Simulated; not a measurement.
# Band extrema and thermoelectric coefficients of GaN

How do electrons and holes move in GaN? Find the band edges, their curvature and the transport coefficients against doping.

Main program and level: unnamed code; DFT LDA, scalar-relativistic, plane waves, norm-conserving pseudopotentials.

**1. The structure**

Symmetry: Fm-3m, No. 225, cubic system. The conventional cell has a = 4.270 Å, b = 4.270 Å, c = 4.270 Å, α = 90.00°, β = 90.00°, γ = 90.00°. Ga has 6 N at 2.14 Å nearest. Nearest to N lie 6 Ga at 2.14 Å. Farther neighbours and most contacts between anions are not listed.

**2. A first look on a coarse mesh**

A coarse mesh with broad smearing shows cheaply whether there is a gap and how far the cell is from rest. The later settings follow from it.

input.yaml reads:

```yaml
crystal:
  lattice:
    - [0.0, 2.135235, 2.135235]
    - [2.135235, 0.0, 2.135235]
    - [2.135235, 2.135235, 0.0]
  atoms:
    - { symbol: Ga, position: [0.0, 0.0, 0.0] }
    - { symbol: "N", position: [0.5, 0.5, 0.5] }
kpoints:
  mp_grid: { grid: [8, 8, 8] }
hamiltonian:
  xc: lda
  pseudopotentials: { kind: nc }
scf:
  occupations: { method: gaussian, width: 0.1 }
output:
  forces: true
  stress: true
  eigenvalues: true
```

Started as:

```console
$ dft run input.yaml --threads 4 --pin off --max-ram 9216MiB --backend cpu --events-out ev --progress --plain --runs-dir out
```

Numbers of over 12 decimals in the logs are rounded to 6 here.

The program printed:

```text
Engine: dft, x86_64-unknown-linux-gnu
Pseudopotentials: kind: nc
Pseudopotential: Ga, nc, valence charge 13, recommended cutoff 1088.45545 eV (normal), Ga.nc.paw (PseudoDojo's, or run here from an input of PseudoDojo's)
Pseudopotential: N, nc, valence charge 5, recommended cutoff 1142.878222 eV (normal), N.nc.paw (PseudoDojo's, or run here from an input of PseudoDojo's)
Functional definition: SPW92
  exchange = slater_x
  correlation = pw_c
Crystal: 2 atoms, lattice volume = 19.470 Å³
Basis set: ecut = 1142.878222 eV, 1687 PW (Γ)
Bands: 13, of which v1, the nominal top of the filled ones, is band 9 counted from 1 (8 counted from 0)
Symmetry: 48 space group operations
Space group: Fm-3m (ITA 225), of the structure as read, at distance tolerance 2.7e-5 Å
k-points: 29 of 512
Non-local potential: Ga, projectors of the file, l = 0: 2, l = 1: 2, l = 2: 2
Non-local potential: N, projectors of the file, l = 0: 2, l = 1: 2
Initial density: superposition of atomic densities (chi_scale 0.1, normalization cell, long waves kept (reshape's long-wave potential 0.00 eV rms))
Initial wavefunctions: pseudopotential atomic-orbital guess
Functional: x = slater, c = lda
SCF iter   1: F=—  HF=-2360.684850 eV  |F-HF|=—  |Δ(HF+E_count)|=         —  Δρ=8.23e-2  dr2=1.29e0  ethr=3.10e-3  ⟨swp⟩=5.2  Hψ=2068  notcnv=0
preconditioner: auto → none  [insulator: Δε(μ)=1.273 eV  Ē_g=19.019 eV  σ=0.100 eV  W_gap=1.00  n_scr=8 (ndim 8)  ℏωp=35.7 eV  f_vac=0.000  D(μ)=0.00/eV (n_scr^D=0)  ε∞_Penn≈4.5]
SCF iter   2: F=—  HF=-2360.396801 eV  |F-HF|=—  |Δ(HF+E_count)|=   2.88e-1  Δρ=4.81e-2  dr2=2.71e-1  ethr=3.10e-3  ⟨swp⟩=2.7  Hψ=826  notcnv=0
SCF iter   3: F=—  HF=-2360.326479 eV  |F-HF|=—  |Δ(HF+E_count)|=   7.03e-2  Δρ=1.56e-2  dr2=2.16e-2  ethr=1.51e-3  ⟨swp⟩=2.1  Hψ=600  notcnv=0
SCF iter   4: F=—  HF=-2360.322375 eV  |F-HF|=—  |Δ(HF+E_count)|=   4.10e-3  Δρ=2.67e-3  dr2=5.09e-4  ethr=1.20e-4  ⟨swp⟩=1.0  Hψ=425  notcnv=0
SCF iter   5: F=—  HF=-2360.322319 eV  |F-HF|=—  |Δ(HF+E_count)|=   5.62e-5  Δρ=3.01e-4  dr2=4.36e-6  ethr=2.83e-6  ⟨swp⟩=2.4  Hψ=630  notcnv=0
SCF iter   6: F=—  HF=-2360.322318 eV  |F-HF|=—  |Δ(HF+E_count)|=   9.71e-7  Δρ=7.13e-5  dr2=3.56e-7  ethr=2.42e-8  ⟨swp⟩=2.4  Hψ=623  notcnv=0
SCF iter   7: F=-2360.322318 eV  HF=-2360.322318 eV  |F-HF|=1.51e-9  |Δ(HF+E_count)|=   1.15e-7  Δρ=6.96e-6  dr2=3.20e-9  ethr=5.56e-10  ⟨swp⟩=5.1  Hψ=1743  notcnv=0
SCF 1 converged in 7 iterations: F = -2360.322318 eV  dr2 = 3.20e-9
SCF converged after 7 iterations
Free energy (F): -2360.322318 eV
Harris-Foulkes:  -2360.322318 eV  (|F-HF|=1.51e-9)
Internal energy: -2360.321865 eV  (E = F + TS)
E sigma→0 (E₀):  -2360.322091 eV
Entropy (-TS):   -0.000453 eV (-0.227 meV/atom)
Fermi energy:    13.540324 eV
--- Per-component energies (eV) ---
  E_band       = 51.099458
  E_kinetic    = 1907.502647
  E_local      = -1299.234869  (includes V_loc(G=0)·N_el)
  E_nonlocal   = -1074.395348
  E_hartree    = 488.314317
  E_xc         = -644.071731
  E_vxc        = -459.400270  (∫ρ·V_xc dr)
  E_ewald      = -1738.436881
  E_smearing   = -0.000453  (= −TS)
  E_closure    = 0.000000  (closes the sum)
  Σ components = -2360.322318   (vs F -2360.322318, Δ=0.00e0)
--- Forces (eV/Å), atoms counted from 1 ---
  atom   1  Ga     0.00000000    -0.00000000    -0.00000000
  atom   2  N      0.00000000    -0.00000000    -0.00000000
  max |Σ_I F_I| component: 2.24e-29 eV/Å
--- Stress (GPa, compression-positive) ---
      -13.862863       0.000000      -0.000000
       -0.000000     -13.862863       0.000000
       -0.000000       0.000000     -13.862863
  P = ⅓ Tr σ = -13.8629 GPa (-138.629 kbar)
--- Band table (eV; the first three rows and the last of 29) ---
  k-point 0: bands = [... 5 lower, -0.7169, 12.9207, 12.9207, 12.9207, 15.3489, 27.8545, 27.8545, 27.8545]
  k-point 1: bands = [... 5 lower, -0.7313, 11.2468, 12.9511, 12.9511, 16.6727, 24.8124, 26.4312, 26.4312]
  k-point 2: bands = [... 5 lower, -0.6960, 8.6797, 13.0445, 13.0445, 17.9930, 22.6903, 24.2877, 24.2877]
  k-point 28: bands = [... 5 lower, 2.2485, 8.2042, 8.2042, 8.7531, 18.1286, 22.8694, 23.4540, 23.4540]
```

The job ended after 2 s (4 threads of Intel Xeon at 2.50GHz (Skylake/Cascade Lake), shared host; peak memory 0.3 GiB; 3.4 s of CPU time).

Reading the cycles: dr2 is the Hartree energy of the density residual (eV), the measure of convergence; HF is the Harris–Foulkes estimate of the energy, which meets the free energy F at convergence.

Numbers from this step:

```yaml
free_energy: -2360.3223 eV
energy_at_zero_smearing: -2360.3221 eV
pressure: -13.86 GPa
energy_per_atom: -1180.1610 eV
volume_per_atom: 9.735 Å³/atom
vbm_k: 0, 0.125, -0.25
cbm_k: 0, -0.5, -0.5
gap_on_the_ground_state_mesh: 0.2298 eV
direct_gap_on_the_ground_state_mesh: 2.428 eV
```

The cell starts stretched (-13.9 GPa), and the mesh shows a gap of 0.23 eV.

**3. Rough relaxation**

The start is far from rest, so a rough relaxation on the coarse mesh comes first.

input.yaml: that of step 2 with these lines changed.

```diff
@@ -19 +19,6 @@
   eigenvalues: true
+relax:
+  adjacent_minimum: "off"
+  f_tol: 0.05
+  max_steps: 80
+  cell: { stress_tol: 0.5 }
```

The program printed:

```text
[...]
Crystal: 2 atoms, lattice volume = 19.470 Å³
Basis set: ecut = 1142.878222 eV, 1687 PW (Γ)
Bands: 13, of which v1, the nominal top of the filled ones, is band 9 counted from 1 (8 counted from 0)
Symmetry: 48 space group operations
[...]
k-points: 29 of 512
[...]
SCF iter   1: F=—  HF=-2360.684850 eV  |F-HF|=—  |Δ(HF+E_count)|=         —  Δρ=8.23e-2  dr2=1.29e0  ethr=3.10e-3  ⟨swp⟩=5.2  Hψ=2068  notcnv=0
[...]
SCF iter   7: F=-2360.322318 eV  HF=-2360.322318 eV  |F-HF|=1.51e-9  |Δ(HF+E_count)|=   1.15e-7  Δρ=6.96e-6  dr2=3.20e-9  ethr=5.56e-10  ⟨swp⟩=5.1  Hψ=1743  notcnv=0
SCF 1 converged in 7 iterations: F = -2360.322318 eV  dr2 = 3.20e-9
relax step   1: F+E_penalty+E_count = -2360.32231784 eV  Δ(F+E_penalty+E_count) = +0.000e0 eV  max|allowed force component| = 1.400e-29 eV/Å  Δτ_max = 0.0000 Å  P = -13.863 GPa  Ω = 19.470 Å³  (7 SCF iters, dr2 threshold 1.00e-7 eV, accepted)
Crystal: 2 atoms, lattice volume = 18.664 Å³
Basis set: ecut = 1142.878222 eV, 1639 PW (Γ)
[...]
iter 1 solved again at ethr=8.70e-5 eV; its pass at ethr=3.10e-3 eV (dr2=1.57e-2 eV) is discarded
[...]
SCF iter   5: F=-2360.371727 eV  HF=-2360.371727 eV  |F-HF|=2.75e-8  |Δ(HF+E_count)|=   1.30e-7  Δρ=2.09e-5  dr2=3.38e-8  ethr=1.11e-9  ⟨swp⟩=6.5  Hψ=1911  notcnv=0
SCF 2 converged in 5 iterations: F = -2360.371727 eV  dr2 = 3.38e-8
relax step   2: F+E_penalty+E_count = -2360.37172709 eV  Δ(F+E_penalty+E_count) = -4.941e-2 eV  max|allowed force component| = 4.460e-29 eV/Å  Δτ_max = 0.0000 Å  P = -5.343 GPa  Ω = 18.664 Å³  energy of the carried Pulay correction = +1.013e-4 eV  (5 SCF iters, dr2 threshold 2.00e-7 eV, accepted)
Crystal: 2 atoms, lattice volume = 18.192 Å³
[...]
SCF iter   5: F=-2360.378741 eV  HF=-2360.378741 eV  |F-HF|=1.70e-8  |Δ(HF+E_count)|=   5.62e-8  Δρ=1.68e-5  dr2=2.08e-8  ethr=1.11e-9  ⟨swp⟩=5.3  Hψ=1784  notcnv=0
SCF 3 converged in 5 iterations: F = -2360.378741 eV  dr2 = 2.08e-8
relax step   3: F+E_penalty+E_count = -2360.37874125 eV  Δ(F+E_penalty+E_count) = -7.014e-3 eV  max|allowed force component| = 8.217e-30 eV/Å  Δτ_max = 0.0000 Å  P = +0.770 GPa  Ω = 18.192 Å³  energy of the carried Pulay correction = +1.627e-4 eV  (5 SCF iters, dr2 threshold 2.00e-7 eV, accepted)
[...]
relax step   4: F+E_penalty+E_count = -2360.37886788 eV  Δ(F+E_penalty+E_count) = -1.266e-4 eV  max|allowed force component| = 1.216e-29 eV/Å  Δτ_max = 0.0000 Å  P = +0.003 GPa  Ω = 18.247 Å³  energy of the carried Pulay correction = +1.554e-4 eV  (4 SCF iters, dr2 threshold 2.00e-7 eV, accepted)
[...]
SCF iter   3: F=-2360.378761 eV  HF=-2360.378761 eV  |F-HF|=2.91e-10  |Δ(HF+E_count)|=   6.15e-9  Δρ=1.95e-6  dr2=3.84e-10  ethr=1.11e-11  ⟨swp⟩=5.1  Hψ=1607  notcnv=0
SCF 5 converged in 3 iterations: F = -2360.378761 eV  dr2 = 3.84e-10
relax step   5: F+E_penalty+E_count = -2360.37876069 eV  Δ(F+E_penalty+E_count) = +1.072e-4 eV  max|allowed force component| = 8.875e-30 eV/Å  Δτ_max = 0.0000 Å  P = -0.004 GPa  Ω = 18.247 Å³  stress off target by 3.97e-3 GPa  SCF on the basis re-selected at this cell (its energy is not comparable with the rows above)  (3 SCF iters)
basis re-selected at this cell: Δ(F+E_penalty+E_count) = +1.072e-4 eV, ΔP = -0.007 GPa vs the last step (what re-selecting the basis moved, of the pressure what is left beyond the Pulay correction that the steps carried, after the strain that the cell walked since its last selection, with what the two solves' SCF thresholds leave and, on support functions, any second-order correction that the steps lacked; it is no m [...]
SCF converged after 3 iterations
Free energy (F): -2360.378761 eV
[...]
Internal energy: -2360.378761 eV  (E = F + TS)
E sigma→0 (E₀):  -2360.378761 eV
Entropy (-TS):   -0.000000 eV (-0.000 meV/atom)
Fermi energy:    14.951158 eV
[...]
--- Stress (GPa, compression-positive) ---
       -0.003973      -0.000000       0.000000
        0.000000      -0.003973      -0.000000
        0.000000      -0.000000      -0.003973
  P = ⅓ Tr σ = -0.0040 GPa (-0.040 kbar)
--- Band table (eV; the first three rows and the last of 29) ---
  k-point 0: bands = [... 5 lower, 0.5101, 14.0788, 14.0788, 14.0788, 17.3280, 29.4496, 29.4496, 29.4496]
  k-point 1: bands = [... 5 lower, 0.4920, 12.4647, 14.1184, 14.1184, 18.5536, 26.4100, 28.2548, 28.2548]
  k-point 2: bands = [... 5 lower, 0.5358, 9.7923, 14.2349, 14.2349, 19.7862, 24.3967, 26.0187, 26.0187]
  k-point 28: bands = [... 5 lower, 3.5565, 9.0559, 9.0559, 9.8283, 19.8630, 24.6983, 25.0882, 25.0882]
--- Relaxed structure (4 steps of the walk, 4 accepted, 1 SCFs on fresh bases) ---
  F+E_penalty+E_count = -2360.37876069 eV   max|allowed force component| = 8.875e-30 eV/Å   (the final SCF, on the basis selected at the relaxed cell)
  cell:  # Å, volume = 18.2473 Å³
    - [0, 2.089567, 2.089567]
    - [2.089567, 0, 2.089567]
    - [2.089567, 2.089567, 0]
  atoms:
    - { symbol: Ga, position: [0, 0, 0] }
    - { symbol: N, position: [0.5, 0.5, 0.5] }
```

It took 12 s on 4 threads; peak memory 0.32 GiB; 17 s of CPU time.

The steps of the relaxation:

| step | energy less that of the first step (eV) | largest force component (eV/Å) | pressure (GPa) | volume (Å³) |
| --- | --- | --- | --- | --- |
| 1 | 0.0000 | 0.0000 | -13.86 | 19.47 |
| 2 | -0.0494 | 0.0000 | -5.34 | 18.66 |
| 3 | -0.0564 | 0.0000 | 0.77 | 18.19 |
| 4 | -0.0565 | 0.0000 | 0.00 | 18.25 |
| 5* | -0.0564 | 0.0000 | 0.00 | 18.25 |

Relaxation steps marked * repeat the geometry before them on a plane-wave basis chosen anew for their cell, so energy and pressure can jump there.

The run keeps the 48 symmetry operations that it works with, so distortions that break them were not tested.

| conventional cell, symmetrised | before | after | change |
| --- | --- | --- | --- |
| a (Å) | 4.270 | 4.179 | -2.1 % |
| b (Å) | 4.270 | 4.179 | -2.1 % |
| c (Å) | 4.270 | 4.179 | -2.1 % |
| volume (Å³/atom) | 9.74 | 9.12 | -6.3 % |

The relaxed structure:

```xyz
2
Lattice="0.0000 2.0896 2.0896 2.0896 0.0000 2.0896 2.0896 2.0896 0.0000" Properties=species:S:1:pos:R:3 pbc="T T T"
Ga    0.0000    0.0000    0.0000
N     2.0896    2.0896    2.0896
```

This step gave:

```yaml
free_energy: -2360.3788 eV
pressure: -0.003973 GPa
energy_per_atom: -1180.1894 eV
volume_per_atom: 9.124 Å³/atom
gap_on_the_ground_state_mesh: 0.6384 eV
direct_gap_on_the_ground_state_mesh: 3.249 eV
```

The relaxation ends with a pressure of 0.00 GPa.

**4. Relaxation**

Gaps and masses hang on the geometry, which is therefore relaxed at this level first.

input.yaml, the sections that differ from step 3:

```yaml
crystal:
  lattice:
    - [0.0, 2.089566648, 2.089566648]
    - [2.089566648, 0.0, 2.089566648]
    - [2.089566648, 2.089566648, 0.0]
  atoms:
    - { symbol: Ga, position: [0.0, 0.0, 0.0] }
    - { symbol: "N", position: [0.5, 0.5, 0.5] }
kpoints:
  mp_grid: { grid: [12, 12, 12] }
scf:
  occupations: { method: gaussian, width: 0.02 }
relax:
  adjacent_minimum: "off"
  f_tol: 0.005
  max_steps: 80
  cell: { stress_tol: 0.05 }
# hamiltonian, output: as in step 3
```

The program printed:

```text
[...]
Crystal: 2 atoms, lattice volume = 18.247 Å³
Basis set: ecut = 1142.878222 eV, 1639 PW (Γ)
Bands: 13, of which v1, the nominal top of the filled ones, is band 9 counted from 1 (8 counted from 0)
Symmetry: 48 space group operations
[...]
k-points: 72 of 1728
[...]
k-point 71: bands = [... 5 lower, 3.5557, 9.0550, 9.0550, 9.8277, 19.8620, 24.6983, 25.0870, 25.0870]
--- Relaxed structure (1 steps of the walk, 1 accepted, 1 SCFs on fresh bases) ---
[...]
cell:  # Å, volume = 18.2473 Å³
    - [0.0, 2.089566648, 2.089566648]
    - [2.089566648, 0.0, 2.089566648]
    - [2.089566648, 2.089566648, 0.0]
  atoms:
    - { symbol: Ga, position: [0.0, 0.0, 0.0] }
    - { symbol: N, position: [0.5, 0.5, 0.5] }
[key lines of the parts left out:]
SCF converged after 4 iterations
Free energy (F): -2360.380376 eV
Fermi energy:    14.946902 eV
P = ⅓ Tr σ = 0.0336 GPa (0.336 kbar)
```

Elapsed: 7.3 s, on 4 threads; peak memory 0.37 GiB; 16 s of CPU time.

Little changed from the start: no atom moved by 0.005 Å and no cell edge by 0.1 %.

This step gave:

```
free energy                         : -2360.3804 eV
pressure                            : 0.03361 GPa
energy per atom                     : -1180.1902 eV
VBM k                               : 0, 0.1667, -0.1667
gap on the ground-state mesh        : 0.6169 eV
direct gap on the ground-state mesh : 3.250 eV
```

**5. Tighter thresholds**

The runs that follow take small differences, which need a base closer to rest than an ordinary relaxation gives.

input.yaml, the sections that differ from step 4:

```yaml
scf:
  occupations: { method: fixed }
relax:
  adjacent_minimum: "off"
  f_tol: 0.001
  max_steps: 60
  cell: { stress_tol: 0.01 }
# crystal, kpoints, hamiltonian, output: as in step 4
```

The program printed:

```text
[...]
Crystal: 2 atoms, lattice volume = 18.247 Å³
Basis set: ecut = 1142.878222 eV, 1639 PW (Γ)
Bands: 13, of which v1, the nominal top of the filled ones, is band 9 counted from 1 (8 counted from 0)
Symmetry: 48 space group operations
[...]
k-points: 72 of 1728
[...]
k-point 71: bands = [... 5 lower, 3.5529, 9.0531, 9.0531, 9.8254, 19.8583, 24.6944, 25.0836, 25.0836]
--- Relaxed structure (3 steps of the walk, 3 accepted, 1 SCFs on fresh bases) ---
[...]
cell:  # Å, volume = 18.2497 Å³
    - [0, 2.089660, 2.089660]
    - [2.089660, 0, 2.089660]
    - [2.089660, 2.089660, 0]
  atoms:
    - { symbol: Ga, position: [0, 0, 0] }
    - { symbol: N, position: [0.500000, 0.500000, 0.500000] }
[key lines of the parts left out:]
SCF converged after 5 iterations
Free energy (F): -2360.380376 eV
Fermi energy:    14.635405 eV
P = ⅓ Tr σ = 0.0004 GPa (0.004 kbar)
```

It took 16 s on 4 threads; peak memory 0.38 GiB; 28 s of CPU time.

Little changed from the start: no atom moved by 0.005 Å and no cell edge by 0.1 %.

Numbers from this step:

| Quantity | Value |
| --- | --- |
| pressure | 4.06e-4 GPa |
| volume per atom | 9.125 Å³/atom |
| gap on the ground-state mesh | 0.6160 eV |
| direct gap on the ground-state mesh | 3.248 eV |

**6. Band mesh and path**

A mesh of 20×20×20 points at fixed density shows where the extrema lie and feeds the interpolation.

input.yaml reads:

```yaml
crystal:
  lattice:
    - [0.0, 2.0896595198, 2.0896595198]
    - [2.0896595198, 0.0, 2.0896595198]
    - [2.0896595198, 2.0896595198, 0.0]
  atoms:
    - { symbol: Ga, position: [0.0, 0.0, 0.0] }
    - { symbol: "N", position: [0.5, 0.5, 0.5] }
kpoints:
  mp_grid: { grid: [12, 12, 12] }
  band_path:
    path:
      - [[0.0, 0.0, 0.0], [0.5, 0.0, 0.5], [0.625, 0.25, 0.625]]
      - [[0.375, 0.375, 0.75], [0.0, 0.0, 0.0], [0.5, 0.5, 0.5], [0.5, 0.25, 0.75], [0.5, 0.0, 0.5]]
    npoints: 8
hamiltonian:
  xc: lda
  pseudopotentials: { kind: nc }
scf:
  occupations: { method: gaussian, width: 0.01 }
  n_extra_bands: 8
output:
  eigenvalues: true
  boltztrap: { nscf_kmesh: [20, 20, 20] }
checkpoint:
  read: start.run
  write: ck
  compress: false
  write_wavefunctions: false
  write_every: 100000
```

The program printed:

```text
[...]
Crystal: 2 atoms, lattice volume = 18.250 Å³
Basis set: ecut = 1142.878222 eV, 1639 PW (Γ)
Bands: 17, of which v1, the nominal top of the filled ones, is band 9 counted from 1 (8 counted from 0)
Symmetry: 48 space group operations
[...]
k-points: 72 of 1728
[...]
SCF iter   2: F=-2360.380376 eV  HF=-2360.380376 eV  |F-HF|=2.27e-11  |Δ(HF+E_count)|=   1.79e-8  Δρ=4.53e-7  dr2=2.73e-11  ethr=1.00e-12  ⟨swp⟩=5.3  Hψ=4299  notcnv=0
SCF 1 converged in 2 iterations: F = -2360.380376 eV  dr2 = 2.73e-11
NSCF: frozen V_eff on 50 k-points
[...]
SCF converged after 2 iterations
Free energy (F): -2360.380376 eV
[...]
Internal energy: -2360.380376 eV  (E = F + TS)
E sigma→0 (E₀):  -2360.380376 eV
Fermi energy:    14.943534 eV
[...]
--- Band table (eV; the first three rows and the last of 72) ---
  k-point 0: bands = [... 5 lower, 0.5087, 14.0743, 14.0743, 14.0743, 17.3227, 29.4463, 29.4463, 29.4463, ... 4 higher]
  k-point 1: bands = [... 5 lower, 0.4979, 13.2371, 14.0918, 14.0918, 17.9925, 27.4512, 28.9110, 28.9110, ... 4 higher]
  k-point 2: bands = [... 5 lower, 0.4937, 11.5981, 14.1448, 14.1448, 19.0772, 25.5261, 27.4944, 27.4944, ... 4 higher]
  k-point 71: bands = [... 5 lower, 3.5529, 9.0531, 9.0531, 9.8254, 19.8583, 24.6944, 25.0836, 25.0836, ... 4 higher]
```

Wall time 11 s (4 threads); peak memory 0.4 GiB; 25 s of CPU time.

Electronic bands along the path, in eV, zero at the Fermi level of the run; v1 is the highest filled band, c1 the lowest empty one:

| point | v3 | v2 | v1 | c1 |
| --- | --- | --- | --- | --- |
| Γ | -0.87 | -0.87 | -0.87 | 2.38 |
| halfway | -4.01 | -2.22 | -2.22 | 4.45 |
| X | -7.74 | -3.51 | -3.51 | 0.31 |
| halfway | -7.48 | -4.67 | -3.25 | 1.36 |
| U | -6.73 | -6.27 | -2.54 | 2.92 |
| jump to K | -6.73 | -6.27 | -2.54 | 2.92 |
| halfway | -5.35 | -2.88 | -0.31 | 6.20 |
| Γ | -0.87 | -0.87 | -0.87 | 2.38 |
| halfway | -5.16 | -0.71 | -0.71 | 4.84 |
| L | -8.85 | -0.48 | -0.48 | 4.54 |
| halfway | -8.06 | -3.50 | -1.99 | 5.61 |
| W | -5.89 | -5.89 | -5.12 | 4.92 |
| halfway | -7.22 | -4.50 | -4.31 | 2.42 |
| X | -7.74 | -3.51 | -3.51 | 0.31 |

The electronic bands as a text plot (rows in eV, shown from -8.3 to 6.3 only):

```
    6.0 |                       +                    +
    5.4 |                   ++   ++                 + ++
    4.8 |    +                              ++++++++    ++++
    4.2 |  ++ ++           +       ++      +                +
    3.6 |                                ++
    3.0 | +     ++        +          +  +
    2.3 |+               +            ++                     +
    1.7 |         +     +                                     +
    1.1 |              +                                       +
    0.5 |          ++++                                         +
   -0.1 |                       ***
   -0.7 |**                   **   ******************
   -1.3 | ***               **     ***  *           **
   -1.9 |  *****           *     **                   *
   -2.5 |       **       **        **    **          * *
   -3.1 |    *    ***  **       *
   -3.7 |     **     **       **           *          * *     ***
   -4.4 |                        **                    * *   **
   -5.0 |       **     **   **              *           * ***
   -5.6 |                       *                        * *
   -6.2 |         *      ***  **             **          ***
   -6.8 |                *****                          *   *
   -7.4 |          ** ***                      *       *     ***
   -8.0 |            *                                *         *
         Γ           X  U|K            Γ         L        W     X
```

On this path the gap is indirect, 0.62 eV, with the valence top between K and Γ and the conduction bottom at X. The least direct gap is 3.25 eV.

[end of part 1 of 2]

[Launcher and loader lines and one remark on files are left out of these logs.]

[Logs are printed without paths, hosts, clocks, repeated set-up lines and the standing remarks that a program may print on its own settings, such as how far it seeks lower states.]

[Hosts, paths, dates, database ids (printed as entryN), source tags and the programs' standing remarks are cut or masked in the printed files.]
